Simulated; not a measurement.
# B_N (0) in a 126-atom cell of Si3N4 (P6_3/m), part 2 of 2

Aim: the structure, spin and electronic states of B_N in Si3N4 (P6_3/m) with charge 0. The model is a cell of 126 host atoms with 1 N taken out and 1 B put in.

Plane-wave PAW DFT, PBEsol; relaxation and single points of a defect supercell.

So far: The structure; Relaxation, PBEsol.

**3. Single point**

Level of this step: plane-wave PAW DFT, PBEsol; single point of a neutral defect supercell on the structure relaxed with PBEsol; PAW set soft_1.

The relaxed structure is kept and the sampling changed to a 2×2×2 shifted mesh. This run also reports how far each state near the gap is spread, and the spin density at the nuclei.

The sampling is now a 2×2×2 shifted mesh.

The input, q0_M2.point/input.yaml:

```yaml
crystal:
  checkpoint: "../q0_M2.relax.run"
  host: checkpoint
basis:
  ecutwfc: 420
  xc_grid: 2
hamiltonian:
  xc: pbesol
  pseudopotentials: { kind: paw, paw: { folder: soft_1 }, xc_functional: pbe }
kpoints:
  mp_grid: { grid: [2, 2, 2], shift: [0.5, 0.5, 0.5] }
magnetization:
  spin_polarized: true
  initial_magnetization: 2
  spin_locking: { lock_magnetization: hard }
scf:
  occupations: { method: fermi_dirac, width: 0.01 }
  max_iter: 80
output:
  forces: true
  eigenvalues: true
  charged_corrections:
    epsilon: [4.29, 4.29, 4.37]
    static_epsilon: [8.29, 8.29, 8.25]
    defect_position: [0.576408, 0.453208, 0.583333]
  eigenstates: { localisation: true }
  populations: true
  efg: {}
  band_densities: [{ bands: [v1, v1] }, { bands: [c1, c1] }]
  write_density: true
  write_potential: true
  volumetric_format: npy
checkpoint:
  read: "../q0_M2.relax.run"
  write: "../q0_M2.point.run"
  compress: false
  write_wavefunctions: false
  write_every: 100000
```

Started as:

```
dft run input.yaml --threads 4 --pin off --max-ram 15073MiB --backend cpu --events-out ev --progress --plain --runs-dir out
```

Numbers of over 12 decimals in the logs are rounded to 6 here.

The log of the run:

```text
[...]
crystal.checkpoint: the structure is that of <dir>, a `relax` run, at its step 9: its result, under pbesol at a charge of 0 e; 126 atoms read, 0 with a starting moment; crystal.structure_sha256 for this input is
[...]
Crystal: 126 atoms, lattice volume = 1318.628 Å³
Basis set: ecut = 420 eV, 25805 PW (Γ), exchange–correlation on 180×180×120 points (8 copies of the dense FFT grid, shifted against one another)
Bands: 414, of which v1, the nominal top of the filled ones, is band 287 counted from 1 (286 counted from 0)
Symmetry: 1 space group operations
[...]
k-points: 4 of 8 (time reversal used)
[...]
Stability of the state it starts from, as read at its close in the collinear treatment: not read negative (Ritz values of 1 − χ₀K, real part plus size of imaginary part, from 0.86 to 1.4, by its mixing steps under no symmetry); [...]
Starting moments: Σ|m| = 2 μB on 126 of 126 sites; this step starts from the density that it was given
[...]
iter 1 solved again at ethr=2.07e-7 eV; its pass at ethr=3.10e-3 eV (dr2=1.19e-3 eV) is discarded
[...]
SCF iter   7: F=-60731.925730 eV  HF=-60731.925730 eV  |F-HF|=6.33e-10  |Δ(HF+E_count)|=   1.90e-8  Δρ=3.75e-7 (↑3.10e-7 ↓3.75e-7)  dr2=6.28e-9  dr2_m=2.24e-10  M=2.000 μB ∫|m|=2.070 μB  ethr=5.97e-12  ⟨swp⟩=8.4  Hψ=16915  notcnv=0
SCF 1 converged in 7 iterations: F = -60731.925730 eV  dr2 = 6.28e-9
[...]
SCF converged after 7 iterations
[...]
Magnetization: 2.0000 μB (288.0000 up, 286.0000 down)
Absolute magnetization: 2.0718 μB (∫|ρ↑−ρ↓|, with the PAW one-centre terms)
[...]
Per-site moments (μB) at R_I (Å): [(0.000113727, 0.714292), (0.000396345, 0.714019), (-2.158759772728948e-6, 0.715130), [... 123 left out ...]
Free energy (F): -60731.925730 eV
[...]
Internal energy: -60731.925730 eV  (E = F + TS)
E sigma→0 (E₀):  -60731.925730 eV
Entropy (-TS):   -0.000000 eV (-0.000 meV/atom)
Fermi energy:    8.839784 (↑ 11.009955, ↓ 8.168335) eV
[...]
--- Forces (eV/Å), atoms counted from 1 ---
  atom   1  Si     0.00484172    -0.00696129     0.00923547
  atom   2  Si     0.00324867     0.00242081     0.00357944
  [... 38 atoms left out ...]
  atom  41  N     -0.00158125    -0.00325586    -0.00583175
  [... 14 atoms left out ...]
  atom  56  Si    -0.00823125     0.04802378     0.01569319
  [... 2 atoms left out ...]
  atom  59  Si     0.00699825     0.00649245     0.03933697
  [... 2 atoms left out ...]
  atom  62  N     -0.00801675    -0.02579531    -0.00320519
  [... 3 atoms left out ...]
  atom  66  N     -0.01274714     0.01249238    -0.00269832
  [... 14 atoms left out ...]
  atom  81  N      0.00860902     0.00570708    -0.00990365
  [... 1 atom left out ...]
  atom  83  B      0.00247270    -0.02451027    -0.02011335
  [... 17 atoms left out ...]
  atom 101  Si     0.00101084     0.00303689    -0.01836800
  [... 14 atoms left out ...]
  atom 116  N      0.01215691    -0.02121850     0.01557626
  [... 6 atoms left out ...]
  atom 123  N      0.00269613     0.00045301     0.00181006
  [... 3 atoms left out ...]
  max |Σ_I F_I| component: 1.03e-5 eV/Å
--- PAW observables at the nuclei: V_zz in 10²¹ V/m², potentials from the cell's mean, atoms counted from 1 ---
  [... 80 lines on atoms farther from the defect left out ...]
  atom  41  N  V_zz =    -4.535469   η = 0.1967   by run symmetry: allowed
            electrostatic potential = -515.590378 V   contact ρ = 1403.840179 e/Å³   contact ρ_s (e/Å³): all electrons +0.093133, valence +0.132789
  [... 28 lines on atoms farther from the defect left out ...]
  atom  56  Si V_zz =    -3.181708   η = 0.4531   by run symmetry: allowed
[...]
atom  59  Si V_zz =    -1.869522   η = 0.5626   by run symmetry: allowed
[...]
atom  62  N  V_zz =    -4.056139   η = 0.3441   by run symmetry: allowed
[...]
atom  66  N  V_zz =    -2.962560   η = 0.0482   by run symmetry: allowed
[...]
atom  81  N  V_zz =    -4.378646   η = 0.1074   by run symmetry: allowed
[...]
atom  83  B  V_zz =    -2.133298   η = 0.2860   by run symmetry: allowed
[...]
atom 101  Si V_zz =    -4.284182   η = 0.2691   by run symmetry: allowed
[...]
atom 116  N  V_zz =    -3.788614   η = 0.2609   by run symmetry: allowed
[...]
atom 123  N  V_zz =    -4.503539   η = 0.2030   by run symmetry: allowed
[...]
--- Band table (eV; the first three rows and the last of 8) ---
[...]
[... further k-points left out ...]
--- Löwdin populations: 126 sites ---
  site symbol       q [e]    m [muB]
     0     Si      2.6416    -0.0001
     1     Si      2.6449     0.0017
  [... 38 atoms left out ...]
    40      N      5.8872     0.0390
  [... 14 atoms left out ...]
    55     Si      2.7918     0.0135
  [... 2 atoms left out ...]
    58     Si      2.7759     0.0764
  [... 2 atoms left out ...]
    61      N      5.8937     0.0435
  [... 3 atoms left out ...]
    65      N      5.8514     0.1556
  [... 14 atoms left out ...]
    80      N      5.8777     0.0652
  [... 1 atom left out ...]
    82      B      3.8422     1.0727
  [... 17 atoms left out ...]
   100     Si      2.7960     0.0255
  [... 14 atoms left out ...]
   115      N      5.8604     0.1005
  [... 6 atoms left out ...]
   122      N      5.8904     0.0308
  [... 3 atoms left out ...]
  spilling = 0.014068 (of n_electrons = 574.000000)
--- Band densities, each state counted as filled ---
  window                                       electrons  max residual (eV)  cut levels
  bands: [v1, v1]                    1.000000 + 1.000000             2.9e-4           0
  bands: [c1, c1]                    1.000000 + 1.000000             2.7e-4           0
```

Elapsed: 9.2 min, on 4 threads of Arm Neoverse V1, shared host; peak memory 9.9 GiB.

Reading the cycles: dr2 is the Hartree energy of the density residual (eV), the measure of convergence; HF is the Harris–Foulkes estimate of the energy, which meets the free energy F at convergence.

Under PBEsol at a 2×2×2 shifted mesh the largest force component on this structure is 0.05 eV/Å.

States next to the filling edge at the first k-point, on the run's own zero (eigenstates.tsv). The participation number counts the atoms that a state is spread over, of 126; bands count from 0.

```
spin  band  energy (eV)  occupation  participation  largest share on  share
down   280        7.585        1.00           66.7               N24   0.03
down   281        7.675        1.00           21.6               N20   0.13
down   282        7.722        1.00           30.3               N61   0.07
down   283        7.787        1.00           71.2               N22   0.03
down   284        7.841        1.00           49.9               N62   0.05
down   285        8.022        1.00           14.7               B83   0.19
down   286        8.308        0.00            9.0               B83   0.27
down   287       10.570        0.00            3.8               B83   0.50
down   288       12.659        0.00          112.6               Si5   0.02
down   289       12.692        0.00          109.0              Si11   0.02
down   290       12.719        0.00          108.5              Si96   0.02
  up   282        7.678        1.00           41.9               N63   0.06
  up   283        7.750        1.00           50.7               N65   0.05
  up   284        7.800        1.00           40.6               N22   0.06
  up   285        7.839        1.00           39.7               B83   0.08
  up   286        7.897        1.00           36.9              N108   0.08
  up   287        9.373        1.00            3.4               B83   0.53
  up   288       12.648        0.00          111.2               Si5   0.02
  up   289       12.681        0.00          110.5              Si11   0.02
  up   290       12.706        0.00          107.6              Si96   0.02
  up   291       12.936        0.00           89.5              Si15   0.02
  up   292       12.969        0.00           89.3               Si5   0.03
```

Under PBEsol at the first k-point of a 2×2×2 shifted mesh, the highest filled state is spin up, spread over 3 of 126 atoms, and the lowest empty one, 1.06 eV below it, is spin down, spread over 9 of 126 atoms.

Valence electrons by atom (Löwdin), nearest atoms first, with the excess over far atoms of the same element, which can also hold differences between inequivalent host sites (the log counts sites from 0):

```
 atom  distance from the centre (Å)  electrons  excess
  B83                          0.12      3.842       -
 Si59                          1.82      2.776   0.133
Si101                          1.85      2.796   0.153
 Si56                          1.93      2.792   0.149
  N81                          2.86      5.878  -0.027
 N116                          2.89      5.860  -0.044
  N66                          2.90      5.851  -0.053
 N123                          2.90      5.890  -0.014
```

The largest moments in the atoms' spheres: B83 0.41, N66 0.10, N116 0.07, N81 0.04, N108 0.04, Si59 0.03 μB.

Isotropic hyperfine couplings from the contact spin densities (Fermi contact term with core polarisation, no dipolar part), the largest:

| atom | isotope | distance from the centre (Å) | contact spin density (e/Å³) | A (MHz) |
| --- | --- | --- | --- | --- |
| Si59 | 29Si | 1.82 | 0.815 | -53.6 |
| B83 | 11B | 0.12 | 0.142 | 15.1 |
| Si52 | 29Si | 4.52 | 0.124 | -8.2 |
| Si101 | 29Si | 1.85 | -0.111 | 7.3 |
| Si56 | 29Si | 1.93 | -0.0893 | 5.9 |
| N81 | 14N | 2.86 | 0.203 | 4.9 |
| Si12 | 29Si | 4.43 | 0.0644 | -4.2 |
| N66 | 14N | 2.90 | 0.166 | 4.0 |
| N116 | 14N | 2.89 | 0.160 | 3.8 |
| N62 | 14N | 2.90 | 0.147 | 3.5 |

Spin density in the ab plane at fractional z = 0.583, through the centre, with atoms of Si and N and B within 0.45 Å of it.

Ten even steps from '0' (0.00 e/Å³) to '9' (0.30 e/Å³), each cell a mean:
```
0000000000000000000000000000000000000
0000000000000000000000000000000000000
0000000000000000000000000000000000000
0000000000000000000000000000000000000
0000000000000000000000000000000000000
0000000000000000000000000000000000000
0000000000000000000000000000000000000
0000000000000000000000000000000000000
0000000000000000000000000000000000000
0000000000000000000000000000000000000
0000000000000000000011100000000000000
0000000000000000001245210000000000000
0000000000000000013696432100000000000
0000000000000000013547741000000000000
0000000000000000011245310000000000000
0000000000001100001121000000000000000
0000000000000000000000000000000000000
0000000000000000000000000000000000000
0000000000000000000000000000000000000
0000000000000000000000000000000000000
0000000000000000000000000000000000000
0000000000000000000000000000000000000
0000000000000000000000000000000000000
0000000000000000000000000000000000000
```
Columns run along a (13.2 Å), rows up along b (13.2 Å). Atoms in or near the plane, at fractional coordinates: Si at (0.02, 0.81), Si at (0.35, 0.47), Si at (0.69, 0.14), Si at (0.19, 0.21), Si at (0.53, 0.88), Si at (0.86, 0.55), Si at (0.12, 0.65), Si at (0.44, 0.30), Si at (0.79, 0.98), N at (0.00, 0.67), N at (0.32, 0.33), N at (0.67, 0.00), N at (0.21, 0.46), N at (0.55, 0.12) and more.

Valence density in the ab plane at fractional z = 0.583, through the centre, with atoms of Si and N and B within 0.45 Å of it. It is the smooth field of the valence electrons, not physical close to the nuclei.

Ten even steps from '0' (0.0 e/Å³) to '9' (3.5 e/Å³), each cell a mean:
```
0000000000000000000001378631000000000
0000000000000000000001222100000000000
0000000000000000000000100000000000000
0000000012321000000011100000000124321
0000000269830000001355310000001489631
1110001598410000013898300000002686210
4421012332000000014763100000001211012
9831001100000000001110000000000000037
7420000000000000000000000000000000258
1100000000000000000000000000000001222
0000000000000000000000000000000000100
0000000133210000000001111000000011100
0000013798310000000111210000001256310
0000025874111110001221100000002799410
0000012210124421012221000000013674100
0000000000279731011100000000001110000
0000000002598520000000000000000000000
0000000012332100000000000000000000000
0000000001000000000000000000000000000
0000000111000000000133211000000002331
0000002454200000002699420000000148961
0000015996100000014885211111000279620
0000026752000000012211013542101232100
0000011110000000000000148962100100000
```
Columns run along a (13.2 Å), rows up along b (13.2 Å). Atoms in or near the plane, at fractional coordinates: Si at (0.02, 0.81), Si at (0.35, 0.47), Si at (0.69, 0.14), Si at (0.19, 0.21), Si at (0.53, 0.88), Si at (0.86, 0.55), Si at (0.12, 0.65), Si at (0.44, 0.30), Si at (0.79, 0.98), N at (0.00, 0.67), N at (0.32, 0.33), N at (0.67, 0.00), N at (0.21, 0.46), N at (0.55, 0.12) and more.

Electrostatic potential energy in the ab plane at fractional z = 0.583, through the centre, with atoms of Si and N and B within 0.45 Å of it. With pseudopotentials it is smooth inside the atoms' cores, unlike the true potential.

Ten even steps from '0' (-37 eV) to '9' (13 eV), each cell a mean:
```
9999999999999999999877621362452589999
9999999999999999986322577863236899999
8767899999998999852542689987789999999
3224899997678999732336899999999975686
5525899730169999865543799999988400252
2368998401599999996101699999987213652
4478755568999999995226999999999889876
0154332689999999998889999999999999861
2542633799999999999999999999999887740
8742358999999999999999999999997422477
9877889999998767899999999999873462589
9999999866874223799987689999851335899
9999986101534624899731269999875543599
9999883025622358998412589999997200599
9999998888865578877668999999996225899
9999999999720165323789999999999888999
9999999887301443633799999999999999999
9999985335667622347999999999999999999
8998733524898766789999999866789999999
9998513347999999999876775222689998668
9998645435899999987200443633799951038
9999884003899999985114632347899720379
9999983137999999998789875458865567999
9999998889999999999999840026332279999
```
Columns run along a (13.2 Å; values clipped at the 3rd and 97th percentile), rows up along b (13.2 Å). Atoms in or near the plane, at fractional coordinates: Si at (0.02, 0.81), Si at (0.35, 0.47), Si at (0.69, 0.14), Si at (0.19, 0.21), Si at (0.53, 0.88), Si at (0.86, 0.55), Si at (0.12, 0.65), Si at (0.44, 0.30), Si at (0.79, 0.98), N at (0.00, 0.67), N at (0.32, 0.33), N at (0.67, 0.00), N at (0.21, 0.46), N at (0.55, 0.12) and more.

From the caveats of place-levels on the PBEsol run of this state at a 2×2×2 shifted mesh, each cut to its opening words:

- charge 0 (2 μB): its moments are held at its close (magnetization.spin_locking), by a field of 0.533 eV a Bohr magneton, and its energy and levels are of the state that this [...]

**4. Outcome**

| Quantity | Value |
| --- | --- |
| charge | 0 |
| total moment | 2.00 μB, locked in the input |
| energy over the lowest state of this charge, uncorrected | 1.37 eV |
| energy gained in the first finished relaxation of this state as set up | 5.62 eV, from the randomly displaced start |
| largest displacement from the ideal sites | 0.20 Å |
| neighbours of B83 | Si 1.86, Si 1.87, Si 1.90, N 2.80, N 2.83, N 2.90, N 2.94, N 2.95, N 2.95 Å |
| move of B83 off its site | 0.12 Å |
| highest filled state at the first k-point | spin up, spread over 3 of 126 atoms |
| lowest empty state at the first k-point | 1.06 eV below it, spin down, spread over 9 of 126 atoms |
| largest contact hyperfine coupling | -54 MHz (29Si, Si59) |

What this shows: At charge 0 the cell relaxes by 5.62 eV from its start (a figure that depends in part on that start) in its first finished relaxation; after the last one (PBEsol) atoms stand up to 0.20 Å from the ideal sites; at the first k-point the highest filled state is spread over 3 of 126 atoms and the lowest empty one lies 1.06 eV below it. place-levels (PBEsol) holds charge 0 at 0 μB (lowest) and 2 μB (1.37 eV over the lowest), and puts (+1/0) at 0.00 eV (with band filling) and (0/−1) at 1.75 eV above the valence top, with a gap of 4.19 eV. Another run of this charge, with another spin or start, lies 1.37 eV lower under PBEsol at a 2×2×2 shifted mesh, so this is not the ground state. The energy fell by 5.624 eV from the randomly displaced start; against the sites as typed, Si56 ends farthest off, by 0.20 Å, once the mean shift is taken out. What this leaves open: the images are only 8.7 Å apart; PBEsol makes the gap too small and tends to spread out bound carriers.

[Logs are printed without paths, hosts, clocks, repeated set-up lines and the standing remarks that a program may print on its own settings, such as how far it seeks lower states.]

[Hosts, paths, dates, database ids (printed as entryN), source tags and the programs' standing remarks are cut or masked in the printed files.]

[A defect's name tells the site on which it was built; relaxed atoms can leave that site.]

[For some hosts the program warned that the k-mesh of the response run may be too coarse for force constants and the static dielectric constant; such warnings are not shown here.]
